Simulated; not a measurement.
# Preparing LaNbO4 (C2/c) as a host crystal, part 3 of 4

Aim: the runs on the perfect crystal LaNbO4 (C2/c) that a defect calculation needs first.

Plane-wave PAW DFT, LDA; relaxation of the host's cell and atoms (the session's first sound run).

So far. Step 3 (Dielectric tensors of the host): The principal values of the electronic dielectric tensor are 4.81, 4.83 and 5.38. The principal values of the static dielectric tensor are 15.08, 15.92 and 33.38.

### Step 6. Defect free supercell relaxed from its symmetric sites

This cell, the one that will hold the defects, is built from the relaxed host. Its coarser k-points can move the atoms a little, so it is relaxed from the symmetric sites, as the reference for the test of stability.

This step: plane-wave PAW DFT, LDA; relaxation of the defect-free supercell from its symmetric sites.

Input file pristine.symmetric/input.yaml:

```yaml
crystal:
  lattice:
    - [7.1576469877, 0.0, 0.0693029827]
    - [0.0, 11.2667531525, 0.0]
    - [-6.599371773, 0.0, 7.7802319265]
  atoms:
    - { symbol: La, position: [0.0, 0.3685484031, 0.375] }
    - { symbol: La, position: [0.5, 0.8685484031, 0.375] }
    - { symbol: La, position: [0.0, 0.6314515969, 0.125] }
    - { symbol: La, position: [0.5, 0.1314515969, 0.125] }
    - { symbol: Nb, position: [0.0, 0.901873471, 0.375] }
    - { symbol: Nb, position: [0.5, 0.401873471, 0.375] }
    - { symbol: Nb, position: [0.0, 0.098126529, 0.125] }
    - { symbol: Nb, position: [0.5, 0.598126529, 0.125] }
    - { symbol: O, position: [0.2679890245, 0.469521274, 0.1509928428] }
    - { symbol: O, position: [0.7679890245, 0.969521274, 0.1509928428] }
    - { symbol: O, position: [0.2320109755, 0.969521274, 0.0990071572] }
    - { symbol: O, position: [0.7320109755, 0.469521274, 0.0990071572] }
    - { symbol: O, position: [0.2320109755, 0.030478726, 0.3490071572] }
    - { symbol: O, position: [0.7320109755, 0.530478726, 0.3490071572] }
    - { symbol: O, position: [0.2679890245, 0.530478726, 0.4009928428] }
    - { symbol: O, position: [0.7679890245, 0.030478726, 0.4009928428] }
    - { symbol: O, position: [0.3506996353, 0.2944414861, 0.4190070806] }
    - { symbol: O, position: [0.8506996353, 0.7944414861, 0.4190070806] }
    - { symbol: O, position: [0.1493003647, 0.7944414861, 0.3309929194] }
    - { symbol: O, position: [0.6493003647, 0.2944414861, 0.3309929194] }
    - { symbol: O, position: [0.1493003647, 0.2055585139, 0.0809929194] }
    - { symbol: O, position: [0.6493003647, 0.7055585139, 0.0809929194] }
    - { symbol: O, position: [0.3506996353, 0.7055585139, 0.1690070806] }
    - { symbol: O, position: [0.8506996353, 0.2055585139, 0.1690070806] }
    - { symbol: La, position: [0.0, 0.3685484031, 0.875] }
    - { symbol: La, position: [0.5, 0.8685484031, 0.875] }
    - { symbol: La, position: [0.0, 0.6314515969, 0.625] }
    - { symbol: La, position: [0.5, 0.1314515969, 0.625] }
    - { symbol: Nb, position: [0.0, 0.901873471, 0.875] }
    - { symbol: Nb, position: [0.5, 0.401873471, 0.875] }
    - { symbol: Nb, position: [0.0, 0.098126529, 0.625] }
    - { symbol: Nb, position: [0.5, 0.598126529, 0.625] }
    - { symbol: O, position: [0.2679890245, 0.469521274, 0.6509928428] }
    - { symbol: O, position: [0.7679890245, 0.969521274, 0.6509928428] }
    - { symbol: O, position: [0.2320109755, 0.969521274, 0.5990071572] }
    - { symbol: O, position: [0.7320109755, 0.469521274, 0.5990071572] }
    - { symbol: O, position: [0.2320109755, 0.030478726, 0.8490071572] }
    - { symbol: O, position: [0.7320109755, 0.530478726, 0.8490071572] }
    - { symbol: O, position: [0.2679890245, 0.530478726, 0.9009928428] }
    - { symbol: O, position: [0.7679890245, 0.030478726, 0.9009928428] }
    - { symbol: O, position: [0.3506996353, 0.2944414861, 0.9190070806] }
    - { symbol: O, position: [0.8506996353, 0.7944414861, 0.9190070806] }
    - { symbol: O, position: [0.1493003647, 0.7944414861, 0.8309929194] }
    - { symbol: O, position: [0.6493003647, 0.2944414861, 0.8309929194] }
    - { symbol: O, position: [0.1493003647, 0.2055585139, 0.5809929194] }
    - { symbol: O, position: [0.6493003647, 0.7055585139, 0.5809929194] }
    - { symbol: O, position: [0.3506996353, 0.7055585139, 0.6690070806] }
    - { symbol: O, position: [0.8506996353, 0.2055585139, 0.6690070806] }
basis:
  ecutwfc: 420
  xc_grid: 2
hamiltonian:
  xc: lda
kpoints:
  mp_grid: { grid: [1, 1, 1] }
scf:
  occupations: { method: fermi_dirac, width: 0.01 }
  max_iter: 80
output:
  forces: true
relax:
  f_tol: 0.01
  max_steps: 60
  escape_saddle: false
checkpoint:
  write: "../pristine.symmetric.run"
  compress: false
  write_wavefunctions: false
  write_every: 100000
```

Started as:

```sh
dft run input.yaml --threads 4 --pin off --max-ram 7536MiB --backend cpu --events-out ev --progress --plain --runs-dir out
```

Numbers of over 12 decimals in the logs are rounded to 6 here.

The program printed:

```text
[...]
Crystal: 48 atoms, lattice volume = 632.578 Å³
Basis set: ecut = 420 eV, 12307 PW (Γ), exchange–correlation on 96×160×144 points (8 copies of the dense FFT grid, shifted against one another)
Bands: 240, of which v1, the nominal top of the filled ones, is band 192 counted from 1 (191 counted from 0)
Symmetry: 16 space group operations
[...]
k-points: 1
[...]
SCF iter   1: F=—  HF=-101990.620696 eV  |F-HF|=—  |Δ(HF+E_count)|=         —  Δρ=1.59e-2  dr2=1.40e0  ethr=1.77e-3  ⟨swp⟩=7.0  Hψ=965  notcnv=0  defer=12
[...]
SCF iter   7: F=-101990.284678 eV  HF=-101990.284678 eV  |F-HF|=7.02e-7  |Δ(HF+E_count)|=   7.36e-6  Δρ=1.53e-5  dr2=1.84e-6  ethr=6.51e-10  ⟨swp⟩=4.0  Hψ=924  notcnv=0
SCF 1 converged in 7 iterations: F = -101990.284678 eV  dr2 = 1.84e-6
[...]
relax step   1: F+E_penalty+E_count = -101990.28467833 eV  Δ(F+E_penalty+E_count) = +0.000e0 eV  max|allowed force component| = 2.854e-1 eV/Å  Δτ_max = 0.0000 Å  (7 SCF iters, dr2 threshold 2.50e-6 eV, accepted)
[...]
relax step   2: F+E_penalty+E_count = -101990.39468176 eV  Δ(F+E_penalty+E_count) = -1.100e-1 eV  max|allowed force component| = 2.699e-1 eV/Å  Δτ_max = 0.0524 Å  (7 SCF iters, dr2 threshold 5.09e-6 eV, accepted)
relax step   3: F+E_penalty+E_count = -101990.43933603 eV  Δ(F+E_penalty+E_count) = -4.465e-2 eV  max|allowed force component| = 1.096e-1 eV/Å  Δτ_max = 0.0201 Å  (6 SCF iters, dr2 threshold 4.55e-6 eV, accepted)
relax step   4: F+E_penalty+E_count = -101990.44194608 eV  Δ(F+E_penalty+E_count) = -2.610e-3 eV  max|allowed force component| = 4.867e-2 eV/Å  Δτ_max = 0.0029 Å  (5 SCF iters, dr2 threshold 1.98e-6 eV, accepted)
relax step   5: F+E_penalty+E_count = -101990.44367843 eV  Δ(F+E_penalty+E_count) = -1.732e-3 eV  max|allowed force component| = 1.283e-2 eV/Å  Δτ_max = 0.0041 Å  (7 SCF iters, dr2 threshold 3.90e-7 eV, accepted)
relax step   6: F+E_penalty+E_count = -101990.44411896 eV  Δ(F+E_penalty+E_count) = -4.405e-4 eV  max|allowed force component| = 2.916e-2 eV/Å  Δτ_max = 0.0034 Å  (7 SCF iters, accepted)
relax step   7: F+E_penalty+E_count = -101990.44441708 eV  Δ(F+E_penalty+E_count) = -2.981e-4 eV  max|allowed force component| = 1.025e-2 eV/Å  Δτ_max = 0.0020 Å  (6 SCF iters, accepted)
SCF iter   1: F=—  HF=-101990.443339 eV  |F-HF|=—  |Δ(HF+E_count)|=         —  Δρ=4.27e-5  dr2=1.50e-5  ethr=4.05e-8  ⟨swp⟩=2.0  Hψ=436  notcnv=0  defer=42
[...]
SCF iter   4: F=-101990.444438 eV  HF=-101990.444438 eV  |F-HF|=3.95e-8  |Δ(HF+E_count)|=   1.33e-7  Δρ=3.65e-6  dr2=6.95e-8  ethr=2.60e-11  ⟨swp⟩=3.0  Hψ=817  notcnv=0
SCF 8 converged in 4 iterations: F = -101990.444438 eV  dr2 = 6.95e-8
relax step   8: F+E_penalty+E_count = -101990.44443817 eV  Δ(F+E_penalty+E_count) = -2.109e-5 eV  max|allowed force component| = 1.576e-3 eV/Å  Δτ_max = 0.0003 Å  (4 SCF iters, accepted)
SCF converged after 4 iterations
Free energy (F): -101990.444438 eV
[...]
Internal energy: -101990.444438 eV  (E = F + TS)
E sigma→0 (E₀):  -101990.444438 eV
Fermi energy:    11.148486 eV
[...]
--- Forces (eV/Å), atoms counted from 1 ---
  atom   1  La     0.00000000    -0.00014175     0.00000000
  atom   2  La     0.00000000    -0.00014175     0.00000000
  atom   3  La    -0.00000000     0.00014175    -0.00000000
  atom   4  La     0.00000000     0.00014175     0.00000000
  atom   5  Nb     0.00000000     0.00021714    -0.00000000
  atom   6  Nb     0.00000000     0.00021714    -0.00000000
  atom   7  Nb    -0.00000000    -0.00021714     0.00000000
  atom   8  Nb     0.00000000    -0.00021714     0.00000000
  atom   9  O      0.00076918    -0.00088159     0.00157567
  atom  10  O      0.00076918    -0.00088159     0.00157567
  atom  11  O     -0.00076918    -0.00088159    -0.00157567
  atom  12  O     -0.00076918    -0.00088159    -0.00157567
  atom  13  O     -0.00076918     0.00088159    -0.00157567
  atom  14  O     -0.00076918     0.00088159    -0.00157567
  atom  15  O      0.00076918     0.00088159     0.00157567
  atom  16  O      0.00076918     0.00088159     0.00157567
  atom  17  O      0.00134529     0.00039045    -0.00062677
  atom  18  O      0.00134529     0.00039045    -0.00062677
  atom  19  O     -0.00134529     0.00039045     0.00062677
  atom  20  O     -0.00134529     0.00039045     0.00062677
  atom  21  O     -0.00134529    -0.00039045     0.00062677
  atom  22  O     -0.00134529    -0.00039045     0.00062677
  atom  23  O      0.00134529    -0.00039045    -0.00062677
  atom  24  O      0.00134529    -0.00039045    -0.00062677
  atom  25  La     0.00000000    -0.00014175     0.00000000
  atom  26  La     0.00000000    -0.00014175     0.00000000
  atom  27  La    -0.00000000     0.00014175    -0.00000000
  atom  28  La     0.00000000     0.00014175    -0.00000000
  atom  29  Nb    -0.00000000     0.00021714    -0.00000000
  atom  30  Nb     0.00000000     0.00021714    -0.00000000
  atom  31  Nb    -0.00000000    -0.00021714    -0.00000000
  atom  32  Nb     0.00000000    -0.00021714    -0.00000000
  atom  33  O      0.00076918    -0.00088159     0.00157567
  atom  34  O      0.00076918    -0.00088159     0.00157567
  atom  35  O     -0.00076918    -0.00088159    -0.00157567
  atom  36  O     -0.00076918    -0.00088159    -0.00157567
  atom  37  O     -0.00076918     0.00088159    -0.00157567
  atom  38  O     -0.00076918     0.00088159    -0.00157567
  atom  39  O      0.00076918     0.00088159     0.00157567
  atom  40  O      0.00076918     0.00088159     0.00157567
  atom  41  O      0.00134529     0.00039045    -0.00062677
  atom  42  O      0.00134529     0.00039045    -0.00062677
  atom  43  O     -0.00134529     0.00039045     0.00062677
  atom  44  O     -0.00134529     0.00039045     0.00062677
  atom  45  O     -0.00134529    -0.00039045     0.00062677
  atom  46  O     -0.00134529    -0.00039045     0.00062677
  atom  47  O      0.00134529    -0.00039045    -0.00062677
  atom  48  O      0.00134529    -0.00039045    -0.00062677
  max |Σ_I F_I| component: 3.04e-18 eV/Å
--- Relaxed structure (8 steps of the walk, 8 accepted, 0 SCFs on fresh bases) ---
  F+E_penalty+E_count = -101990.44443817 eV   max|allowed force component| = 1.576e-3 eV/Å
  atoms:
    - { symbol: La, position: [5.551115123125783e-17, 0.370394, 0.375] }
    - { symbol: La, position: [0.5, 0.870394, 0.375000] }
    - { symbol: La, position: [0.0, 0.629606, 0.125] }
    - { symbol: La, position: [0.500000, 0.129606, 0.125] }
    - { symbol: Nb, position: [5.551115123125783e-17, 0.900781, 0.375] }
    - { symbol: Nb, position: [0.5, 0.400781, 0.375000] }
    - { symbol: Nb, position: [0.0, 0.099219, 0.125] }
    - { symbol: Nb, position: [0.500000, 0.599219, 0.125] }
    - { symbol: O, position: [0.266415, 0.466677, 0.151146] }
    - { symbol: O, position: [0.766415, 0.966677, 0.151146] }
    - { symbol: O, position: [0.233585, 0.966677, 0.098854] }
    - { symbol: O, position: [0.733585, 0.466677, 0.098854] }
    - { symbol: O, position: [0.233585, 0.033323, 0.348854] }
    - { symbol: O, position: [0.733585, 0.533323, 0.348854] }
    - { symbol: O, position: [0.266415, 0.533323, 0.401146] }
    - { symbol: O, position: [0.766415, 0.033323, 0.401146] }
    - { symbol: O, position: [0.357027, 0.294540, 0.424711] }
    - { symbol: O, position: [0.857027, 0.794540, 0.424711] }
    - { symbol: O, position: [0.142973, 0.794540, 0.325289] }
    - { symbol: O, position: [0.642973, 0.294540, 0.325289] }
    - { symbol: O, position: [0.142973, 0.205460, 0.075289] }
    - { symbol: O, position: [0.642973, 0.705460, 0.075289] }
    - { symbol: O, position: [0.357027, 0.705460, 0.174711] }
    - { symbol: O, position: [0.857027, 0.205460, 0.174711] }
    - { symbol: La, position: [0.0, 0.370394, 0.875] }
    - { symbol: La, position: [0.5, 0.870394, 0.875] }
    - { symbol: La, position: [-1.1102230246251565e-16, 0.629606, 0.625] }
    - { symbol: La, position: [0.500000, 0.129606, 0.625] }
    - { symbol: Nb, position: [0.0, 0.900781, 0.875] }
    - { symbol: Nb, position: [0.5, 0.400781, 0.875] }
    - { symbol: Nb, position: [-1.1102230246251565e-16, 0.099219, 0.625] }
    - { symbol: Nb, position: [0.500000, 0.599219, 0.625] }
    - { symbol: O, position: [0.266415, 0.466677, 0.651146] }
    - { symbol: O, position: [0.766415, 0.966677, 0.651146] }
    - { symbol: O, position: [0.233585, 0.966677, 0.598854] }
    - { symbol: O, position: [0.733585, 0.466677, 0.598854] }
    - { symbol: O, position: [0.233585, 0.033323, 0.848854] }
    - { symbol: O, position: [0.733585, 0.533323, 0.848854] }
    - { symbol: O, position: [0.266415, 0.533323, 0.901146] }
    - { symbol: O, position: [0.766415, 0.033323, 0.901146] }
    - { symbol: O, position: [0.357027, 0.294540, 0.924711] }
    - { symbol: O, position: [0.857027, 0.794540, 0.924711] }
    - { symbol: O, position: [0.142973, 0.794540, 0.825289] }
    - { symbol: O, position: [0.642973, 0.294540, 0.825289] }
    - { symbol: O, position: [0.142973, 0.205460, 0.575289] }
    - { symbol: O, position: [0.642973, 0.705460, 0.575289] }
    - { symbol: O, position: [0.357027, 0.705460, 0.674711] }
    - { symbol: O, position: [0.857027, 0.205460, 0.674711] }
```

Run time: 15 s. Hardware: 4 threads of AMD EPYC 9R14 (Zen 4), shared host; peak memory 0.87 GiB; 52 s of CPU time.

Relaxation path:

| step | energy less that of the first step (eV) | largest force component (eV/Å) |
| --- | --- | --- |
| 1 | 0.0000 | 0.2854 |
| 2 | -0.1100 | 0.2699 |
| 3 | -0.1547 | 0.1096 |
| 4 | -0.1573 | 0.0487 |
| 5 | -0.1590 | 0.0128 |
| 6 | -0.1594 | 0.0292 |
| 7 | -0.1597 | 0.0102 |
| 8 | -0.1598 | 0.0016 |

Forces are held to the 16 operations that the run works with; a distortion that breaks them can't arise in this run.

The atoms that moved most (Å):

| atom | dx | dy | dz | length |
| --- | --- | --- | --- | --- |
| O48 | 0.008 | -0.001 | 0.045 | 0.045 |
| O42 | 0.008 | 0.001 | 0.045 | 0.045 |
| O41 | 0.008 | 0.001 | 0.045 | 0.045 |
| O23 | 0.008 | -0.001 | 0.045 | 0.045 |
| O21 | -0.008 | -0.001 | -0.045 | 0.045 |
| O24 | 0.008 | -0.001 | 0.045 | 0.045 |
| O47 | 0.008 | -0.001 | 0.045 | 0.045 |
| O43 | -0.008 | 0.001 | -0.045 | 0.045 |

The relaxation ends 3.3 meV an atom lower, with a largest force component of 0.0016 eV/Å.

[end of part 3 of 4]

[Logs are printed without paths, hosts, clocks, repeated set-up lines and the standing remarks that a program may print on its own settings, such as how far it seeks lower states.]

[Hosts, paths, dates, database ids (printed as entryN), source tags and the programs' standing remarks are cut or masked in the printed files.]

[Runs of the host that timed out are not shown.]

[For some hosts the program warned that the k-mesh of the response run may be too coarse for force constants and the static dielectric constant; such warnings are not always shown.]
